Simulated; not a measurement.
# MgF2 (P4_2/mnm): Sr_Mg, q = 0, part 2 of 2

How does the lattice of MgF2 (P4_2/mnm) respond to Sr_Mg at charge 0, and which states lie at the filling edge? The model is a cell of 72 host atoms with 1 Mg taken out and 1 Sr put in.

Plane-wave PAW DFT, PBEsol; relaxation and single points of a defect supercell.

So far: The structure; Relaxing the atoms, PBEsol.

## 3. Single point

Level of this step: plane-wave PAW DFT, PBEsol; single point of a neutral defect supercell on the structure relaxed with PBEsol; PAW set soft_1.

The relaxed structure is kept and the sampling changed to a 2×2×2 shifted mesh. This run also reports how far each state near the gap is spread.

The sampling is now a 2×2×2 shifted mesh.

The input, q0.point/input.yaml:

```yaml
crystal:
  checkpoint: "../q0.relax.run"
  host: checkpoint
basis:
  ecutwfc: 420
  xc_grid: 2
hamiltonian:
  xc: pbesol
  pseudopotentials: { kind: paw, paw: { folder: soft_1 }, xc_functional: pbe }
kpoints:
  mp_grid: { grid: [2, 2, 2], shift: [0.5, 0.5, 0.5] }
scf:
  occupations: { method: fermi_dirac, width: 0.01 }
  max_iter: 60
output:
  forces: true
  eigenvalues: true
  charged_corrections:
    epsilon: [2.03, 2.03, 2.06]
    static_epsilon: [5.73, 5.73, 4.84]
    defect_position: [0.5, 0.5, 0.666667]
  eigenstates: { localisation: true }
  populations: true
  band_densities: [{ bands: [v1, v1] }, { bands: [c1, c1] }]
  write_density: true
  write_potential: true
  volumetric_format: npy
  elf: true
checkpoint:
  read: "../q0.relax.run"
  write: "../q0.point.run"
  compress: false
  write_wavefunctions: false
  write_every: 100000
```

Command:

```sh
dft run input.yaml --threads 4 --pin off --max-ram 7536MiB --backend cpu --events-out ev --progress --plain --runs-dir out
```

Numbers of over 12 decimals in the logs are rounded to 6 here.

The program printed:

```text
[...]
crystal.checkpoint: the structure is that of <dir>, a `relax` run, at its step 6: its result, under pbesol at a charge of 0 e; 72 atoms read, 0 with a starting moment; crystal.structure_sha256 for this input is
[...]
Crystal: 72 atoms, lattice volume = 791.292 Å³
Basis set: ecut = 420 eV, 15483 PW (Γ), exchange–correlation on 128×128×128 points (8 copies of the dense FFT grid, shifted against one another)
Bands: 360, of which v1, the nominal top of the filled ones, is band 288 counted from 1 (287 counted from 0)
Symmetry: 1 space group operations
[...]
k-points: 4 of 8 (time reversal used)
[...]
SCF iter   1: F=—  HF=-86010.722073 eV  |F-HF|=—  |Δ(HF+E_count)|=         —  Δρ=2.31e-5  dr2=7.89e-7  ethr=5.62e-7  ⟨swp⟩=6.0  Hψ=10750  notcnv=0
eigensolver tolerance schedule: the retry pair's looser diagonalisation over-reported the residual by 4105.15 of it (diagonalisation noise at 2.92 of the residual, at the tolerance the schedule requests for it); [...]
[...]
SCF iter   2: F=—  HF=-86010.723643 eV  |F-HF|=—  |Δ(HF+E_count)|=   1.57e-3  Δρ=1.15e-5  dr2=1.85e-7  ethr=1.37e-10  ⟨swp⟩=4.0  Hψ=3899  notcnv=0
SCF iter   3: F=-86010.723644 eV  HF=-86010.723644 eV  |F-HF|=4.53e-8  |Δ(HF+E_count)|=   4.35e-7  Δρ=3.87e-6  dr2=3.16e-8  ethr=1.74e-11  ⟨swp⟩=12.0  Hψ=10558  notcnv=0
SCF 1 converged in 3 iterations: F = -86010.723644 eV  dr2 = 3.16e-8
[...]
SCF converged after 3 iterations
Free energy (F): -86010.723644 eV
[...]
Internal energy: -86010.723644 eV  (E = F + TS)
E sigma→0 (E₀):  -86010.723644 eV
Fermi energy:    6.188260 eV
[...]
--- Forces (eV/Å), atoms counted from 1 ---
  atom   1  Mg    -0.00031214     0.00097025     0.00007176
  atom   2  Mg     0.00051291    -0.00039071    -0.00103366
  [... 12 atoms left out ...]
  atom  15  F     -0.00116075     0.00159958     0.00051761
  [... 12 atoms left out ...]
  atom  28  F      0.00214347    -0.00137511     0.00216492
  [... 4 atoms left out ...]
  atom  33  F      0.00091707     0.00047015    -0.00025095
  atom  34  F      0.00257275    -0.00120646    -0.00189573
  [... 13 atoms left out ...]
  atom  48  F     -0.00285012     0.00179579     0.00171337
  [... 5 atoms left out ...]
  atom  54  F     -0.00271562     0.00177417    -0.00184294
  [... 1 atom left out ...]
  atom  56  Mg     0.00005450    -0.00113819     0.00261632
  [... 5 atoms left out ...]
  atom  62  Mg     0.00068105     0.00024897    -0.00269560
  [... 5 atoms left out ...]
  atom  68  Sr     0.00033336     0.00034160     0.00020323
  [... 2 atoms left out ...]
  atom  71  F      0.00005048    -0.00084900    -0.00002214
  [... 1 atom left out ...]
  max |Σ_I F_I| component: 9.18e-6 eV/Å
--- Band table (eV) ---
[...]
[... further k-points left out ...]
--- Löwdin populations: 72 sites ---
  site symbol       q [e]
     0     Mg      8.3445
     1     Mg      8.3439
  [... 12 atoms left out ...]
    14      F      7.7818
  [... 12 atoms left out ...]
    27      F      7.7798
  [... 4 atoms left out ...]
    32      F      7.7733
    33      F      7.7798
  [... 13 atoms left out ...]
    47      F      7.7798
  [... 5 atoms left out ...]
    53      F      7.7798
  [... 1 atom left out ...]
    55     Mg      8.3467
  [... 5 atoms left out ...]
    61     Mg      8.3467
  [... 5 atoms left out ...]
    67     Sr      8.2207
  [... 2 atoms left out ...]
    70      F      7.7818
  [... 1 atom left out ...]
  spilling = 0.004476 (of n_electrons = 576.000000)
--- Band densities, each state counted as filled ---
  window                                       electrons  max residual (eV)  cut levels
  bands: [v1, v1]                               2.000000             1.4e-9           0
  bands: [c1, c1]                               2.000000             4.4e-4           0
```

Elapsed: 93 s, on 4 threads of Arm Neoverse V1, shared host; peak memory 4.9 GiB; 6 min of CPU time.

The column dr2 measures how far the density is from self-consistency, as an energy; F and HF (Harris–Foulkes) agree once it is small.

Under PBEsol at a 2×2×2 shifted mesh the largest force component on this structure is 0.00 eV/Å.

From eigenstates.tsv, first k-point; energies on the run's zero. The participation number counts the atoms that a state is spread over, of 72; bands count from 0.

```
spin  band  energy (eV)  occupation  participation  largest share on  share
both   282        2.137        2.00           20.5               F27   0.10
both   283        2.138        2.00           17.4               F23   0.11
both   284        2.151        2.00           20.5                F9   0.11
both   285        2.180        2.00           27.2                F3   0.06
both   286        2.217        2.00           22.3               F29   0.08
both   287        2.383        2.00           38.7                F4   0.04
both   288        9.994        0.00           69.7               F33   0.02
both   289       11.199        0.00           53.6               F33   0.03
both   290       11.248        0.00           53.4                F3   0.04
both   291       11.306        0.00           58.7              Sr68   0.03
both   292       12.144        0.00           25.4              Sr68   0.16
```

Under PBEsol at the first k-point of a 2×2×2 shifted mesh, the highest filled state is spread over 39 of 72 atoms, and the lowest empty one, 7.61 eV above it, is spread over 70 of 72 atoms.

Löwdin populations of the atoms near the centre, and their excess over far atoms of the same element, which can also hold differences between inequivalent host sites (the log counts sites from 0):

```
atom  distance from the centre (Å)  electrons  excess
Sr68                          0.01      8.221       -
 F71                          2.24      7.782   0.005
 F15                          2.25      7.782   0.005
 F48                          2.30      7.780   0.003
 F54                          2.30      7.780   0.003
 F28                          2.31      7.780   0.003
 F34                          2.31      7.780   0.003
Mg62                          3.14      8.347   0.002
```

Smooth density of the highest filled band in the ab plane at fractional z = 0.667, through the centre, with atoms of Mg and F and Sr within 0.45 Å of it.

Ten steps, logarithmic in the rise over the least value, from '0' (-0.01 × 1e-2 Å⁻³) to '9' (4.19 × 1e-2 Å⁻³), each cell a mean:
```
00000001110000000000122100
00000013442000000001355200
00000025882100000002598431
00000025898410000001479952
00000001488410001100127742
01122000255310023420013321
02465100011100147841001100
02698531000000148985200000
02579852000000013786200000
00137741000011001453100000
00013320000221000121000000
00000100000221110000000000
00000001100112210000121000
00000013320011100002454100
00000136741000000013697420
00000148975200000002689841
00000024796310001001248741
01121001564200123210024321
12464000121000257610001100
13797320000000369852000000
03689731000000147984100000
00158631000000014753100000
00024310000000002321000000
00001100000000000000000000
```
Columns run along a (9.3 Å), rows up along b (9.3 Å). Atoms in or near the plane, at fractional coordinates: Mg at (0.00, 0.00), F at (0.33, 0.33), F at (0.14, 0.15), Mg at (0.00, 0.50), F at (0.35, 0.84), F at (0.16, 0.65), Mg at (0.50, 0.00), F at (0.84, 0.35), F at (0.65, 0.16), Sr at (0.50, 0.50), F at (0.85, 0.85), F at (0.67, 0.67).

Smooth density of the lowest empty band in the ab plane at fractional z = 0.667, through the centre, with atoms of Mg and F and Sr within 0.45 Å of it.

Ten steps, logarithmic in the rise over the least value, from '_' (0.02 × 1e-2 Å⁻³) to '@' (3.27 × 1e-2 Å⁻³), each cell a mean:
```
====++++++++++++====++====++==++++++++++====--------
==++++++++++++--::..::====++++++++++++==--..--..::--
++++++++++++==::**##++::++++++++++++==--..**%%##::==
++++++++++++==--%%@@##::==++++++++====--..##@@##::--
++++++++++++==::**%%++::==++++======----..==**==::==
++++==========--::::::==++++++==::......::::::::==++
++==::::==::--======++++++++==::--****..::--====++++
++==--##@@**::==++++++++++++--..**%%%%--::====++++++
++==--%%@@##::==++**++++++==::__==##**::--==++++++++
++==::==**----++++++++==--....____::::::==++++++++++
======--::--==++++++==::--====__::--====++++++++++==
++==++++++++++++++==--::++**==..--==++++++++++++==++
++==++++++++++====--..--++++--::==++++++============
++++++++++++==--::..__..::::--==++++++==::::--::====
++++++++++==--::====____::--==++++++++--::##%%++--++
++++++++====..**%%##--::==++++++++++++--==@@@@**::==
++++++====--..++%%##::--==++++++++++++==::**##==--==
++++==------....----::==++++++==----====--::::--==++
++==::::::..::::::--====++++==::==++::--++++++++++++
==::==####--::--====++++++++--==%%@@**::++++++++++++
==::++@@@@++::==++++++++++++--==%%@@**::++++++++++++
==::::****::--==++++++++++++==::====::--++++++++++++
----::::::--==++++++++++==========--====++++++++++==
++--======++++++++++++==++++==++++++++++++++++++====
```
Columns run along a (9.3 Å), rows up along b (9.3 Å). Atoms in or near the plane, at fractional coordinates: Mg at (0.00, 0.00), F at (0.33, 0.33), F at (0.14, 0.15), Mg at (0.00, 0.50), F at (0.35, 0.84), F at (0.16, 0.65), Mg at (0.50, 0.00), F at (0.84, 0.35), F at (0.65, 0.16), Sr at (0.50, 0.50), F at (0.85, 0.85), F at (0.67, 0.67).

Valence density in the ab plane at fractional z = 0.667, through the centre, with atoms of Mg and F and Sr within 0.45 Å of it. It is the smooth field of the valence electrons, not physical close to the nuclei.

Ten steps, logarithmic in the rise over the least value, from '0' (0 e/Å³) to '9' (23 e/Å³), each cell a mean:
```
86100000000388610000001137
31000001232123100000134322
00000013575210000001367631
00000014787310000001378731
00000013675200000001256520
00011111332100002221122200
00234310000000025663100000
01467631000000036874100000
01478631000011125763100000
11356420000233323431000000
74122100002455431100000026
97200000002454541000000048
86100000002455531000011138
42000001222344420000234313
00000014553222100001477520
00000026874100000001488620
00000025774100000001366410
00011113442000001111122100
00244211110000125531000000
01477520000000147852000000
02588520000000147852000000
11456310000001134531000000
64222100000156411110000025
97200000000499710000000049
```
Columns run along a (9.3 Å), rows up along b (9.3 Å). Atoms in or near the plane, at fractional coordinates: Mg at (0.00, 0.00), F at (0.33, 0.33), F at (0.14, 0.15), Mg at (0.00, 0.50), F at (0.35, 0.84), F at (0.16, 0.65), Mg at (0.50, 0.00), F at (0.84, 0.35), F at (0.65, 0.16), Sr at (0.50, 0.50), F at (0.85, 0.85), F at (0.67, 0.67).

From the caveats of place-levels on the PBEsol run of this state at a 2×2×2 shifted mesh, each cut to its opening words:

- charge 0: its alignment with the host at atomic sites is doubtful: the mean over the far sites moves by +0.0603 eV from their farther parts to their nearer, more than [...]
- charge 0: its displacements don't fall off away from the defect: farther atoms stand 0.016 Å off the host's places

## 4. Results

```
charge                                                                 : 0
total moment                                                           : none, the run has no spin polarisation
energy gained in the first finished relaxation of this state as set up : 5.20 eV, from the randomly displaced start
largest displacement from the ideal sites                              : 0.31 Å
neighbours of Sr68                                                     : F 2.25, F 2.25, F 2.30, F 2.30, F 2.30, F 2.30 Å
move of Sr68 off its site                                              : 0.01 Å
highest filled state at the first k-point                              : spread over 39 of 72 atoms
lowest empty state at the first k-point                                : 7.61 eV above it, spread over 70 of 72 atoms
```

**Reading.** At charge 0 the cell relaxes by 5.20 eV from its start (a figure that depends in part on that start) in its first finished relaxation; after the last one (PBEsol) atoms stand up to 0.31 Å from the ideal sites; at the first k-point the highest filled state is spread over 39 of 72 atoms and the lowest empty one lies 7.61 eV above it. place-levels (PBEsol) holds charge 0 at 0 μB, and puts (+1/0) at 0.00 eV (with band filling) and (0/−1) at 6.94 eV (with band filling) above the valence top, with a gap of 6.89 eV. The energy fell by 5.196 eV from the randomly displaced start; against the sites as typed, F28 ends farthest off, by 0.31 Å, once the mean shift is taken out. Keep in mind: PBEsol makes the gap too small and tends to spread out bound carriers.

[Logs are printed without paths, hosts, clocks, repeated set-up lines and the standing remarks that a program may print on its own settings, such as how far it seeks lower states.]

[Hosts, paths, dates, database ids (printed as entryN), source tags and the programs' standing remarks are cut or masked in the printed files.]

[A defect's name tells the site on which it was built; relaxed atoms can leave that site.]

[For some hosts the program warned that the k-mesh of the response run may be too coarse for force constants and the static dielectric constant; such warnings are not shown here.]
